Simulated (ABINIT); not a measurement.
## KF (Pm-3m): G0W0 in ABINIT against the screening cutoff in the self-energy

How does the gap of KF (Pm-3m) converge in the screening cutoff in the self-energy?

Method: LDA and many-body steps on it, plane waves, in ABINIT 10.8.3.

**1. The starting structure**

The structure is cubic, space group Pm-3m (No. 221). Conventional cell: a = 3.259 Å, b = 3.259 Å, c = 3.259 Å, α = 90.00°, β = 90.00°, γ = 90.00°. Nearest to K lie 8 F at 2.82 Å. Nearest to F lie 8 K at 2.82 Å. Farther neighbours and most contacts between anions are not listed.

The cell and positions are those that the Materials Project relaxed with its own functionals (PBE, PBE+U or r2SCAN), kept fixed. This is not the form that KF usually takes at ambient conditions.

**2. Screening, 4×4×4 mesh, 86 bands, screening to 176.9 eV**

This step: ABINIT 10.8.3; RPA screening on LDA, plane waves, norm-conserving pseudopotentials.

The RPA dielectric matrix is built and inverted for each q.

Input file run.abi:

```
acell 3*1.0 Angstrom
rprim 
  3.258955000000 0.000000000000 0.000000000000
  0.000000000000 3.258955000000 0.000000000000
  0.000000000000 0.000000000000 3.258955000000
ntypat 2
znucl 19 9
natom 2
typat 1 2
xred 
  0.000000000000 0.000000000000 0.000000000000
  0.500000000000 0.500000000000 0.500000000000
pp_dirpath "pseudos"
pseudos "K.upf, F.upf"
ecut 36
ngkpt 4 4 4
nshiftk 1
shiftk 0 0 0
kptopt 1
chksymbreak 0
istwfk *1
occopt 1
irdwfk 1
optdriver 3
nband 86
ecuteps 6.5
inclvkb 2
awtr 1
symchi 1
indata_prefix "in"
outdata_prefix "out"
tmpdata_prefix "tmp"
```

Launch:

```
OMP_NUM_THREADS=1 mpirun -n 4 abinit run.abi > log
```

The log of the run:

```text
.Version 10.8.3 of ABINIT. v10.8.2 released Aug 2026.

 Symmetries : space group Pm -3 m (#221); Bravais cP (primitive cubic)
[... echo of the input left out ...]
== DATASET  1 ==================================================================
-   mpi_nproc: 4, omp_nthreads: 1 (-1 if OMP is not activated)

--- !DatasetInfo
iteration_state: {dtset: 1, }
dimensions: {natom: 2, nkpt: 10, mband: 86, nsppol: 1, nspinor: 1, nspden: 1, mpw: 2469, }
cutoff_energies: {ecut:  36.0, pawecutdg:  -1.0, }
electrons: {nelect:   1.60000000E+01, charge:   0.00000000E+00, occopt:   1.00000000E+00, tsmear:   1.00000000E-02, }

 SCREENING: Calculation of the susceptibility and dielectric matrices

 Based on a program developped by R.W. Godby, V. Olevano, G. Onida, and L. Reining.
 Incorporated in ABINIT by V. Olevano, G.-M. Rignanese, and M. Torrent.
.Using double precision arithmetic ; gwpc =  8

[... cell and pseudopotentials left out ...]
--------------------------------------------------------------------------------

 ==== K-mesh for the wavefunctions ====
 Number of points in the irreducible wedge :    10
[... list of points left out ...]
 Together with 48 symmetry operations and time-reversal symmetry
 yields    64 points in the full Brillouin Zone.

 ==== Q-mesh for the screening function ====
 Number of points in the irreducible wedge :    10
[... list of points left out ...]
 Together with 48 symmetry operations and time-reversal symmetry
 yields    64 points in the full Brillouin Zone.

 setmesh: FFT mesh size selected  =    24x   24x   24
          total number of points  =        13824

 vcoul_init : cutoff-mode = AUXILIARY_FUNCTION
 q-points for optical limit:   1
     1)      0.000010    0.000020    0.000030

- screening: taking advantage of time-reversal symmetry
- Maximum band index for partially occupied states nbvw = 8
- Remaining bands to be divided among processors   nbcw = 78
- Number of bands treated by each node ~19

 Number of electrons calculated from density =   16.0000; Expected =   16.0000
 average of density, n =  0.068500
 r_s =    1.5161
 omega_plasma =   25.2464 [eV]

 calculating chi0 at frequencies [eV] :
  1    0.000000E+00    0.000000E+00
  2    0.000000E+00    2.524642E+01

--------------------------------------------------------------------------------
  q-point number  1        q = ( 0.000000, 0.000000, 0.000000) [r.l.u.]
--------------------------------------------------------------------------------
[... chi0 elements left out ...]
 For q-point:  0.000010 0.000020 0.000030
  dielectric constant =   2.1027
  dielectric constant without local fields =   2.3162

  Average fulfillment of the sum rule on Im[epsilon] for q-point    1 :     64.80  [%]
[... wings left out ...]
  q-point number  2        q = ( 0.250000, 0.000000, 0.000000) [r.l.u.]
--------------------------------------------------------------------------------
[... chi0 elements left out ...]
  Average fulfillment of the sum rule on Im[epsilon] for q-point    2 :     75.32  [%]

 [... 8 further q-points ...]
```

The job ended after 12 s (4 MPI ranks of Arm Neoverse V2, shared host; peak memory 0.58 GiB; 48 s of CPU time).

This step gave:

```
ε∞ with local fields, on this mesh, along the program's q direction : 2.103
the same without local fields                                       : 2.316
plasma frequency                                                    : 25.25 eV
plane waves in the screening matrix                                 : 179
```

Local fields lower ε∞ by 9 %. On a Γ-centred mesh this coarse the value itself is usually too large, while a short band sum pulls it down.

**3. 0.7 Ha**

This step: G0W0 on LDA, plane waves, norm-conserving pseudopotentials.

run.abi, as its differences from that of step 2:

```diff
@@ -23,8 +23,17 @@
 irdwfk 1
-optdriver 3
+optdriver 4
 nband 86
-ecuteps 6.5
-inclvkb 2
-awtr 1
-symchi 1
+gwcalctyp 0
+ecutsigx 36
+symsigma 1
+nkptgw 2
+kptgw 
+  0.5000000000 0.5000000000 0.0000000000
+  0.0000000000 0.0000000000 0.0000000000
+bdgw 
+  6 10
+  6 11
+ecuteps 0.7
+irdscr 1
+ppmodel 1
 indata_prefix "in"
```

The log of the run:

```text
.Version 10.8.3 of ABINIT. v10.8.2 released Aug 2026.

 Symmetries : space group Pm -3 m (#221); Bravais cP (primitive cubic)
[... echo of the input left out ...]
== DATASET  1 ==================================================================
-   mpi_nproc: 4, omp_nthreads: 1 (-1 if OMP is not activated)

--- !DatasetInfo
iteration_state: {dtset: 1, }
dimensions: {natom: 2, nkpt: 10, mband: 86, nsppol: 1, nspinor: 1, nspden: 1, mpw: 2469, }
cutoff_energies: {ecut:  36.0, pawecutdg:  -1.0, }
electrons: {nelect:   1.60000000E+01, charge:   0.00000000E+00, occopt:   1.00000000E+00, tsmear:   1.00000000E-02, }

 SIGMA: Calculation of the GW corrections

 Based on a program developped by R.W. Godby, V. Olevano, G. Onida, and L. Reining.
 Incorporated in ABINIT by V. Olevano, G.-M. Rignanese, and M. Torrent.
.Using double precision arithmetic ; gwpc =  8

[... cell and pseudopotentials left out ...]
--------------------------------------------------------------------------------

 ==== K-mesh for the wavefunctions ====
 Number of points in the irreducible wedge :    10
[... list of points left out ...]
 Together with 48 symmetry operations and time-reversal symmetry
 yields    64 points in the full Brillouin Zone.

 ==== Q-mesh for screening function ====
 Number of points in the irreducible wedge :    10
[... list of points left out ...]
 Together with 48 symmetry operations and time-reversal symmetry
 yields    64 points in the full Brillouin Zone.

 vcoul_init : cutoff-mode = AUXILIARY_FUNCTION
 q-points for optical limit:   1
     1)      0.000010    0.000020    0.000030
 setmesh: FFT mesh size selected  =    36x   36x   36
          total number of points  =        46656

 Number of electrons calculated from density =   16.0000; Expected =   16.0000
 average of density, n =  0.068500
 r_s =    1.5161
 omega_plasma =   25.2464 [eV]

 === KS Band Gaps ===
  >>>> For spin  1
   Minimum direct gap =   5.9874 [eV], located at k-point      :   0.0000  0.0000  0.0000
   Fundamental gap    =   5.9367 [eV], Top of valence bands at :   0.5000  0.5000  0.0000
                                       Bottom of conduction at :   0.0000  0.0000  0.0000
 SIGMA fundamental parameters:
 PLASMON POLE MODEL  1
 number of plane-waves for SigmaX                 2469
 number of plane-waves for SigmaC and W              7
 number of plane-waves for wavefunctions          2469
 number of bands                                    86
 number of independent spin polarizations            1
 number of spinorial components                      1
 number of k-points in IBZ                          10
 number of q-points in IBZ                          10
 number of symmetry operations                      48
 number of k-points in BZ                           64
 number of q-points in BZ                           64
 number of frequencies for dSigma/dE                 9
 frequency step for dSigma/dE [eV]                0.25
 number of omega for Sigma on real axis              0
 max omega for Sigma on real axis  [eV]           0.00
 zcut for avoiding poles [eV]                     0.10

 EPSILON^-1 parameters (SCR file):
 dimension of the eps^-1 matrix on file            179
 dimension of the eps^-1 matrix used                 7
 number of plane-waves for wavefunctions          2469
 number of bands                                    86
 number of q-points in IBZ                          10
 number of frequencies                               2
 number of real frequencies                          1
 number of imag frequencies                          1

 matrix elements of self-energy operator (all in [eV])

 Perturbative Calculation

--- !SelfEnergy_ee
iteration_state: {dtset: 1, }
kpoint     : [   0.500,    0.500,    0.000, ]
spin       : 1
KS_gap     :    8.292
QP_gap     :   15.390
Delta_QP_KS:    7.098
data: !SigmaeeData |
     Band     E0 <VxcDFT>   SigX SigC(E0)      Z dSigC/dE  Sig(E)    E-E0       E
        6   0.146 -20.671 -28.402   2.901   0.886  -0.129 -24.948  -4.278  -4.132
        7   0.146 -20.671 -28.402   2.901   0.886  -0.129 -24.948  -4.278  -4.132
        8   0.768 -21.873 -29.688   2.904   0.887  -0.128 -26.229  -4.356  -3.588
        9   9.060 -11.169  -5.336  -2.794   0.902  -0.109  -8.428   2.742  11.802
       10   9.526 -10.662  -4.631  -2.895   0.901  -0.110  -7.838   2.824  12.351

--- !SelfEnergy_ee
iteration_state: {dtset: 1, }
kpoint     : [   0.000,    0.000,    0.000, ]
spin       : 1
KS_gap     :    5.987
QP_gap     :   12.340
Delta_QP_KS:    6.352
data: !SigmaeeData |
     Band     E0 <VxcDFT>   SigX SigC(E0)      Z dSigC/dE  Sig(E)    E-E0       E
        6   0.717 -21.747 -29.513   2.889   0.887  -0.127 -26.073  -4.326  -3.609
        7   0.717 -21.747 -29.513   2.889   0.887  -0.127 -26.073  -4.326  -3.609
        8   0.717 -21.747 -29.513   2.889   0.887  -0.127 -26.073  -4.326  -3.609
        9   6.705 -10.046  -4.987  -2.814   0.902  -0.108  -8.020   2.026   8.731
       10   8.882 -10.760  -4.750  -2.854   0.901  -0.109  -7.915   2.845  11.727
       11   8.882 -10.760  -4.750  -2.854   0.901  -0.109  -7.915   2.845  11.727

== END DATASET(S) ==============================================================
================================================================================

 -outvars: echo values of variables after computation  --------
           etotal      0.0000000000E+00
            nband          86
             nkpt          10
          spgroup         221
 [... the other variables as echoed above ...]

 Calculation completed.
```

Wall time 2.3 s (4 MPI ranks); peak memory 0.13 GiB.

Numbers from this step:

| Property | Result |
| --- | --- |
| G0W0 gap on the points computed | 12.32 eV |
| starting gap on the mesh | 5.937 eV |
| k of the valence top | 0.5, 0.5, 0 |
| k of the conduction bottom | 0, 0, 0 |
| Z at the valence top | 0.887 |
| Z at the conduction bottom | 0.902 |
| least direct G0W0 gap on the computed points | 12.34 eV |

**4. 1.3 Ha**

run.abi, as its differences from that of step 3:

```diff
@@ -35,3 +35,3 @@
   6 11
-ecuteps 0.7
+ecuteps 1.3
 irdscr 1
```

The log of the run:

```text
.Version 10.8.3 of ABINIT. v10.8.2 released Aug 2026.

 Symmetries : space group Pm -3 m (#221); Bravais cP (primitive cubic)
[... echo of the input left out ...]
== DATASET  1 ==================================================================
-   mpi_nproc: 4, omp_nthreads: 1 (-1 if OMP is not activated)

--- !DatasetInfo
iteration_state: {dtset: 1, }
dimensions: {natom: 2, nkpt: 10, mband: 86, nsppol: 1, nspinor: 1, nspden: 1, mpw: 2469, }
cutoff_energies: {ecut:  36.0, pawecutdg:  -1.0, }
electrons: {nelect:   1.60000000E+01, charge:   0.00000000E+00, occopt:   1.00000000E+00, tsmear:   1.00000000E-02, }

 SIGMA: Calculation of the GW corrections

 Based on a program developped by R.W. Godby, V. Olevano, G. Onida, and L. Reining.
 Incorporated in ABINIT by V. Olevano, G.-M. Rignanese, and M. Torrent.
.Using double precision arithmetic ; gwpc =  8

[... cell and pseudopotentials left out ...]
--------------------------------------------------------------------------------

 ==== K-mesh for the wavefunctions ====
 Number of points in the irreducible wedge :    10
[... list of points left out ...]
 Together with 48 symmetry operations and time-reversal symmetry
 yields    64 points in the full Brillouin Zone.

 ==== Q-mesh for screening function ====
 Number of points in the irreducible wedge :    10
[... list of points left out ...]
 Together with 48 symmetry operations and time-reversal symmetry
 yields    64 points in the full Brillouin Zone.

 vcoul_init : cutoff-mode = AUXILIARY_FUNCTION
 q-points for optical limit:   1
     1)      0.000010    0.000020    0.000030
 setmesh: FFT mesh size selected  =    36x   36x   36
          total number of points  =        46656

 Number of electrons calculated from density =   16.0000; Expected =   16.0000
[...]
number of omega for Sigma on real axis              0
 max omega for Sigma on real axis  [eV]           0.00
 zcut for avoiding poles [eV]                     0.10

 EPSILON^-1 parameters (SCR file):
 dimension of the eps^-1 matrix on file            179
 dimension of the eps^-1 matrix used                19
 number of plane-waves for wavefunctions          2469
 number of bands                                    86
 number of q-points in IBZ                          10
 number of frequencies                               2
 number of real frequencies                          1
 number of imag frequencies                          1

 matrix elements of self-energy operator (all in [eV])

 Perturbative Calculation

--- !SelfEnergy_ee
iteration_state: {dtset: 1, }
kpoint     : [   0.500,    0.500,    0.000, ]
spin       : 1
KS_gap     :    8.292
QP_gap     :   14.297
Delta_QP_KS:    6.005
data: !SigmaeeData |
     Band     E0 <VxcDFT>   SigX SigC(E0)      Z dSigC/dE  Sig(E)    E-E0       E
        6   0.146 -20.671 -28.402   3.556   0.855  -0.170 -24.240  -3.569  -3.423
        7   0.146 -20.671 -28.402   3.556   0.855  -0.170 -24.240  -3.569  -3.423
        8   0.768 -21.873 -29.688   3.647   0.855  -0.170 -25.436  -3.563  -2.795
[...]
--- !SelfEnergy_ee
iteration_state: {dtset: 1, }
kpoint     : [   0.000,    0.000,    0.000, ]
spin       : 1
KS_gap     :    5.987
QP_gap     :   11.178
Delta_QP_KS:    5.191
data: !SigmaeeData |
     Band     E0 <VxcDFT>   SigX SigC(E0)      Z dSigC/dE  Sig(E)    E-E0       E
[...]
10   8.882 -10.760  -4.750  -3.114   0.893  -0.120  -8.173   2.586  11.469
       11   8.882 -10.760  -4.750  -3.114   0.893  -0.120  -8.173   2.586  11.469

== END DATASET(S) ==============================================================
================================================================================

 -outvars: echo values of variables after computation  --------
           etotal      0.0000000000E+00
            nband          86
             nkpt          10
          spgroup         221
 [... the other variables as echoed above ...]

 Calculation completed.
```

It took 2.3 s on 4 MPI ranks; peak memory 0.13 GiB; 8.9 s of CPU time.

This step gave:

* G0W0 gap on the points computed: 11.14 eV
* starting gap on the mesh: 5.937 eV
* k of the valence top: 0.5, 0.5, 0
* k of the conduction bottom: 0, 0, 0
* Z at the valence top: 0.855
* Z at the conduction bottom: 0.894
* least direct G0W0 gap on the computed points: 11.18 eV

**5. 2.3 Ha**

The self-energy is evaluated for the states that the input lists, and the levels follow from it, in one-shot runs by the linearised quasiparticle equation.

run.abi, as its differences from that of step 4:

```diff
@@ -35,3 +35,3 @@
   6 11
-ecuteps 1.3
+ecuteps 2.3
 irdscr 1
```

The log of the run:

```text
.Version 10.8.3 of ABINIT. v10.8.2 released Aug 2026.

 Symmetries : space group Pm -3 m (#221); Bravais cP (primitive cubic)
[... echo of the input left out ...]
== DATASET  1 ==================================================================
-   mpi_nproc: 4, omp_nthreads: 1 (-1 if OMP is not activated)

--- !DatasetInfo
iteration_state: {dtset: 1, }
dimensions: {natom: 2, nkpt: 10, mband: 86, nsppol: 1, nspinor: 1, nspden: 1, mpw: 2469, }
cutoff_energies: {ecut:  36.0, pawecutdg:  -1.0, }
[...]
Band     E0 <VxcDFT>   SigX SigC(E0)      Z dSigC/dE  Sig(E)    E-E0       E
[...]
10   8.882 -10.760  -4.750  -3.200   0.890  -0.123  -8.257   2.502  11.385
       11   8.882 -10.760  -4.750  -3.200   0.890  -0.123  -8.257   2.502  11.385

== END DATASET(S) ==============================================================
================================================================================

 -outvars: echo values of variables after computation  --------
           etotal      0.0000000000E+00
            nband          86
             nkpt          10
          spgroup         221
 [... the other variables as echoed above ...]

 Calculation completed.
```

The job ended after 2.8 s (4 MPI ranks; peak memory 0.14 GiB; 11 s of CPU time).

Numbers from this step:

```yaml
g0w0_gap_on_the_points_computed: 10.56 eV
starting_gap_on_the_mesh: 5.937 eV
k_of_the_valence_top: 0.5, 0.5, 0
k_of_the_conduction_bottom: 0, 0, 0
least_direct_g0w0_gap_on_the_computed_points: 10.60 eV
```

The gap on the mesh goes from 5.94 eV to 10.56 eV, a correction of +4.62 eV.

[end of part 1 of 2]

[Paths, hosts, dates, memory and timing lines, banners, echoed tables and standing remarks are left out of the program output.]

[Logs are printed without paths, hosts, clocks, repeated set-up lines and the standing remarks that a program may print on its own settings, such as how far it seeks lower states.]

[Runs of the session that timed out or met a known fault of the program may be left out.]

[Hosts, paths, dates, database ids (printed as entryN), source tags and the programs' standing remarks are cut or masked in the printed files.]

[G0W0 gaps are taken among the corrected bands and points alone; a level outside them can change the order at an edge.]

[Where the unnamed code stands beside ABINIT at settings called matched, ABINIT's density can come from a denser mesh and the files from another edition; pairs whose starting gaps differed by over 0.03 eV were left out, so agreement reads better than it is.]
